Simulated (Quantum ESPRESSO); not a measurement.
# CaCo2P2: parallel and opposed starts

A self-consistent run ends on one state, which hangs on the start. Several orders of CaCo2P2 are started in Quantum ESPRESSO and their energies compared.

Main program and level: Quantum ESPRESSO 7.5; PBEsol; plane waves with GBRV 1.5 PBEsol potentials, no spin-orbit coupling.

**What experiment says.**

For CaCo2P2, ThCr2Si2-type (literature value), “Physical Properties of Metallic Antiferromagnetic CaCo1.86As2 Single Crystals” (2014, arxiv:1402.6725) quotes earlier work: moment (ordered moment per Co, in ab plane) 0.32 ± 0.02 μB [Literature value cited for comparison].

## Step 1: The structure

The structure is tetragonal, space group I4/mmm (No. 139). The conventional cell has a = 3.846 Å, b = 3.846 Å, c = 9.520 Å, α = 90.00°, β = 90.00°, γ = 90.00°. Nearest to Ca lie 10 P at 3.00 to 3.48 Å and 8 Co at 3.06 Å. Nearest to Co lie 4 P at 2.22 Å and 4 Co at 2.72 Å and 4 Ca at 3.06 Å. P has 4 Co at 2.22 Å and 5 P at 2.56 to 3.50 Å and 5 Ca at 3.00 to 3.48 Å nearest. Farther neighbours are not listed.

The cell comes from Materials Project 2023-11-01, a database of computed structures, and need not be the stable phase.

## Step 2: Run 1 (ferro ++)

The signs are those of the starting moments on the seeded atoms, the atoms that are given a moment.

The input, pw.in:

```
&CONTROL
  calculation = 'scf'
  prefix = 'pwscf'
  outdir = './tmp'
  pseudo_dir = './pseudo'
  disk_io = 'nowf'
/
&SYSTEM
  ibrav = 0
  nat = 5
  ntyp = 3
  ecutwfc = 40
  ecutrho = 280
  nbnd = 39
  occupations = 'smearing'
  smearing = 'fd'
  degauss = 0.00734986
  nspin = 2
  starting_magnetization(1) = 0
  starting_magnetization(2) = 0.1176
  starting_magnetization(3) = 0
/
&ELECTRONS
  conv_thr = 1d-08
  electron_maxstep = 150
  mixing_beta = 0.3
/
ATOMIC_SPECIES
Ca     40.0780 ca_pbesol_v1.uspp.F.UPF
Co     58.9332 co_pbesol_v1.2.uspp.F.UPF
P      30.9738 p_pbesol_v1.5.uspp.F.UPF
CELL_PARAMETERS angstrom
  -1.9227612380    1.9227612380    4.7599417036
   1.9227612380   -1.9227612380    4.7599417036
   1.9227612380    1.9227612380   -4.7599417036
ATOMIC_POSITIONS crystal
Ca      0.0000000000    0.0000000000    0.0000000000
Co      0.2500000000    0.7500000000    0.5000000000
Co      0.7500000000    0.2500000000    0.5000000000
P       0.6343299000    0.6343299000    0.0000000000
P       0.3656701000    0.3656701000    0.0000000000
K_POINTS automatic
10 10 10 0 0 0
```

Started as:

```sh
$ OMP_NUM_THREADS=1 mpirun -n 4 pw.x -nk 4 -in pw.in > pw.out
```

Output:

```text
Program PWSCF v.7.5 starts

     Message from routine setup:
     using ibrav=0 with symmetry is DISCOURAGED, use correct ibrav instead

     K-points division:     npool     =       4
     Subspace diagonalization in iterative solution of the eigenvalue problem:

     G-vector sticks info
     --------------------
     sticks:   dense  smooth     PW     G-vecs:    dense   smooth      PW
     Sum        2065    1169    425                37631    16257    3549

     Using Slab Decomposition

     bravais-lattice index     =            0
     lattice parameter (alat)  =      10.3593  a.u.
     unit-cell volume          =     475.0168 (a.u.)^3
     number of atoms/cell      =            5
     number of atomic types    =            3
     number of electrons       =        54.00
     number of Kohn-Sham states=           39
     kinetic-energy cutoff     =      40.0000  Ry
     charge density cutoff     =     280.0000  Ry
     scf convergence threshold =      1.0E-08
     mixing beta               =       0.3000
     number of iterations used =            8  plain     mixing
     Exchange-correlation= SLA  PW   PSX  PSC
                           (   1   4  10   8   0   0   0)

     celldm(1)=  10.359262  celldm(2)=   0.000000  celldm(3)=   0.000000
     celldm(4)=   0.000000  celldm(5)=   0.000000  celldm(6)=   0.000000

     crystal axes: (cart. coord. in units of alat)
               a(1) = (  -0.350748   0.350748   0.868304 )
               a(2) = (   0.350748  -0.350748   0.868304 )
               a(3) = (   0.350748   0.350748  -0.868304 )

     reciprocal axes: (cart. coord. in units 2 pi/alat)
               b(1) = ( -0.000000  1.425524  0.575835 )
               b(2) = (  1.425524 -0.000000  0.575835 )
               b(3) = (  1.425524  1.425524  0.000000 )

     PseudoPot. # 1 for Ca read from file:
     ca_pbesol_v1.uspp.F.UPF
     Pseudo is Ultrasoft + core correction, Zval = 10.0
     Generated by new atomic code, or converted to UPF format
     Using radial grid of  845 points,  6 beta functions with:
                l(1) =   0
                l(2) =   0
                l(3) =   1
                l(4) =   1
                l(5) =   2
                l(6) =   2
     Q(r) pseudized with  8 coefficients,  rinner =    1.500   1.500   1.500
                                                       1.500   1.500

     PseudoPot. # 2 for Co read from file:
     co_pbesol_v1.2.uspp.F.UPF
     Pseudo is Ultrasoft + core correction, Zval = 17.0
     Generated by new atomic code, or converted to UPF format
     Using radial grid of  863 points,  6 beta functions with:
                l(1) =   0
                l(2) =   0
                l(3) =   1
                l(4) =   1
                l(5) =   2
                l(6) =   2
     Q(r) pseudized with  8 coefficients,  rinner =    1.200   1.200   1.200
                                                       1.200   1.200

     PseudoPot. # 3 for P  read from file:
     p_pbesol_v1.5.uspp.F.UPF
     Pseudo is Ultrasoft + core correction, Zval =  5.0
     Generated by new atomic code, or converted to UPF format
     Using radial grid of  903 points,  6 beta functions with:
                l(1) =   0
                l(2) =   0
                l(3) =   1
                l(4) =   1
                l(5) =   2
                l(6) =   2
     Q(r) pseudized with  8 coefficients,  rinner =    1.300   1.300   1.300
                                                       1.300   1.300

     atomic species   valence    mass     pseudopotential
     Ca               10.00    40.07800     Ca( 1.00)
     Co               17.00    58.93320     Co( 1.00)
     P                 5.00    30.97380     P ( 1.00)

     Starting magnetic structure
     atomic species   magnetization
     Ca              0.000
     Co              0.118
     P               0.000

     16 Sym. Ops., with inversion, found

   Cartesian axes

     site n.     atom                  positions (alat units)
         1        Ca     tau(   1) = (   0.0000000   0.0000000   0.0000000  )
         2        Co     tau(   2) = (   0.3507482  -0.0000000   0.4341519  )
         3        Co     tau(   3) = (  -0.0000000   0.3507482   0.4341519  )
         4        P      tau(   4) = (   0.0000000   0.0000000   1.1015821  )
         5        P      tau(   5) = (   0.0000000   0.0000000   0.6350255  )

     number of k points=   102  Fermi-Dirac smearing, width (Ry)=  0.0073

     Number of k-points >= 100: set verbosity='high' to print them.

     Dense  grid:    37631 G-vectors     FFT dimensions: (  60,  60,  60)

     Smooth grid:    16257 G-vectors     FFT dimensions: (  45,  45,  45)

     Check: negative core charge=   -0.000022
     Generating pointlists ...
     new r_m :   0.2261 (alat units)  2.3423 (a.u.) for type    1
     new r_m :   0.1667 (alat units)  1.7272 (a.u.) for type    2
     new r_m :   0.1667 (alat units)  1.7272 (a.u.) for type    3

     Initial potential from superposition of free atoms

     starting charge      51.9945, renormalised to      54.0000
     Starting wfcs are   44 randomized atomic wfcs

     Self-consistent Calculation

     iteration #  1     ecut=    40.00 Ry     beta= 0.30
     Davidson diagonalization with overlap
     ethr =  1.00E-02,  avg # of iterations =  4.7

     total energy              =    -694.04012961 Ry
     estimated scf accuracy    <      23.09136862 Ry

     total magnetization       =     2.11 Bohr mag/cell
     absolute magnetization    =     2.43 Bohr mag/cell

     iteration #  2     ecut=    40.00 Ry     beta= 0.30
     Davidson diagonalization with overlap
     ethr =  1.00E-02,  avg # of iterations =  3.0

     total energy              =    -701.41984400 Ry
     estimated scf accuracy    <      28.80249790 Ry

     total magnetization       =     0.16 Bohr mag/cell
     absolute magnetization    =     0.22 Bohr mag/cell

     iteration #  3     ecut=    40.00 Ry     beta= 0.30
     Davidson diagonalization with overlap
     ethr =  1.00E-02,  avg # of iterations =  2.0

     total energy              =    -702.17924426 Ry
     estimated scf accuracy    <       3.26659401 Ry

     total magnetization       =     0.86 Bohr mag/cell
     absolute magnetization    =     0.99 Bohr mag/cell

     [... further iterations left out ...]

     iteration # 14     ecut=    40.00 Ry     beta= 0.30
     Davidson diagonalization with overlap
     ethr =  6.46E-09,  avg # of iterations =  3.0

     total energy              =    -702.68935446 Ry
     estimated scf accuracy    <       0.00000090 Ry

     total magnetization       =     1.10 Bohr mag/cell
     absolute magnetization    =     1.21 Bohr mag/cell

     iteration # 15     ecut=    40.00 Ry     beta= 0.30
     Davidson diagonalization with overlap
     ethr =  1.67E-09,  avg # of iterations =  2.4

     total energy              =    -702.68935467 Ry
     estimated scf accuracy    <       0.00000010 Ry

     total magnetization       =     1.10 Bohr mag/cell
     absolute magnetization    =     1.21 Bohr mag/cell

     iteration # 16     ecut=    40.00 Ry     beta= 0.30
     Davidson diagonalization with overlap
     ethr =  1.90E-10,  avg # of iterations =  2.6

     total energy              =    -702.68935472 Ry
     estimated scf accuracy    <       0.00000011 Ry

     total magnetization       =     1.10 Bohr mag/cell
     absolute magnetization    =     1.21 Bohr mag/cell

     iteration # 17     ecut=    40.00 Ry     beta= 0.30
     Davidson diagonalization with overlap
     ethr =  1.90E-10,  avg # of iterations =  1.5

     Magnetic moment per site  (integrated on atomic sphere of radius R)
     atom   1 (R=0.226)  charge=  8.5326  magn=  0.0063
     atom   2 (R=0.167)  charge= 15.0915  magn=  0.5382
     atom   3 (R=0.167)  charge= 15.0915  magn=  0.5382
     atom   4 (R=0.167)  charge=  2.5080  magn=  0.0035
     atom   5 (R=0.167)  charge=  2.5080  magn=  0.0035

     End of self-consistent calculation

     Number of k-points >= 100: set verbosity='high' to print the bands.

     the Fermi energy is    13.5129 ev

!    total energy              =    -702.68935473 Ry
     estimated scf accuracy    <          8.9E-10 Ry
     smearing contrib. (-TS)   =      -0.00736900 Ry
     internal energy E=F+TS    =    -702.68198573 Ry

     The total energy is F=E-TS. E is the sum of the following terms:
     one-electron contribution =    -495.94290805 Ry
     hartree contribution      =     274.75535692 Ry
     xc contribution           =     -88.71074861 Ry
     ewald contribution        =    -392.78368599 Ry

     total magnetization       =     1.10 Bohr mag/cell
     absolute magnetization    =     1.21 Bohr mag/cell

     convergence has been achieved in  17 iterations

=------------------------------------------------------------------------------=
   JOB DONE.
=------------------------------------------------------------------------------=
```

It took 3.9 min on 4 MPI ranks of Intel Xeon Platinum 8259CL at 2.50GHz (Skylake/Cascade Lake), shared host; peak memory 0.79 GiB.

Spin moment in the atom's sphere by atom:

| atom | spin moment in the atom's sphere (μB) |
| --- | --- |
| Ca1 | 0.006 |
| Co2 | 0.538 |
| Co3 | 0.538 |
| P4 | 0.004 |
| P5 | 0.004 |

This step gave:

```
smearing term TS       : 0.1003 eV
magnetization          : 1.097 μB
absolute magnetization : 1.209 μB
final state            : ferromagnetic
```

Spin density in the ac plane of the conventional cell at fractional y = 0.000, with atoms of Ca and Co and P within 0.2 Å of it.

Ten even steps from '_' (0.0 e/Å³) to '@' (1.4 e/Å³), each cell a mean:
```
____________________________
____________________________
____________________________
____________________________
____________....____________
____________**@@--__________
____________--++..__________
____________________________
____________________________
____________________________
____________________________
____________________________
____________________________
____________________________
____________________________
____________________________
____________....____________
__________..**@@--__________
____________--++..__________
____________________________
____________________________
____________________________
____________________________
____________________________
```
Columns run along a (3.8 Å), rows up along c (9.5 Å), edges of the conventional cell, whose origin can differ from the input's. Atoms in or near the plane, at fractional coordinates: Ca at (0.00, 0.00), Co at (0.50, 0.25), Co at (0.50, 0.75), P at (0.00, 0.63), P at (0.00, 0.37).

Valence density in the ac plane of the conventional cell at fractional y = 0.000, with atoms of Ca and Co and P within 0.2 Å of it. It is the smooth field of the valence electrons, not physical close to the nuclei.

Values in e/Å³, 24 rows by 14 columns, each cell a mean:
```
 4  4  2  1  0  0  0  0  0  0  0  1  3  4
 2  2  1  0  0  0  0  0  0  0  0  0  1  2
 0  0  0  0  0  0  0  0  0  0  0  0  0  0
 0  0  0  0  0  0  1  1  1  0  0  0  0  0
 0  0  0  0  1  2  7  9  5  1  0  0  0  0
 0  0  0  0  1  8 28 39 19  4  1  0  0  0
 1  1  1  1  1  6 18 25 12  3  1  1  1  1
 0  1  1  1  1  1  2  3  2  1  1  1  1  0
 1  0  1  1  0  0  0  0  0  0  1  1  1  1
 0  0  1  0  0  0  0  0  0  0  0  1  1  0
 1  1  0  0  0  0  0  0  0  0  0  0  1  1
 0  0  0  0  0  0  0  0  0  0  0  0  0  0
 1  0  0  0  0  0  0  0  0  0  0  0  0  0
 1  1  1  0  0  0  0  0  0  0  0  0  1  1
 1  0  1  1  0  0  0  0  0  0  0  1  1  1
 1  0  1  1  1  1  1  1  1  0  1  1  1  1
 0  1  1  1  1  2  7  9  5  1  1  1  1  1
 0  0  0  1  1  8 28 38 19  4  1  0  0  0
 0  0  0  0  1  5 18 25 12  3  1  0  0  0
 0  0  0  0  0  1  2  3  2  1  0  0  0  0
 0  0  0  0  0  0  0  0  0  0  0  0  0  0
 1  1  0  0  0  0  0  0  0  0  0  0  0  1
 4  3  1  0  0  0  0  0  0  0  0  1  2  3
 3  5  3  1  0  0  0  0  0  0  0  1  4  4
```
Columns run along a (3.8 Å), rows up along c (9.5 Å), edges of the conventional cell, whose origin can differ from the input's. Atoms in or near the plane, at fractional coordinates: Ca at (0.00, 0.00), Co at (0.50, 0.25), Co at (0.50, 0.75), P at (0.00, 0.63), P at (0.00, 0.37).

[end of part 1 of 3]

[Logs and program files are shortened in this print: banners, set-up blocks, solver, clock and traceback lines can be left out without a mark of their own.]

[Logs are printed without paths, hosts, clocks, repeated set-up lines and the standing remarks that a program may print on its own settings, such as how far it seeks lower states.]

[Hosts, paths, dates, database ids (printed as entryN), source tags and the programs' standing remarks are cut or masked in the printed files.]

[Where a cell is said to come from a database of computed structures, the database is the Materials Project.]
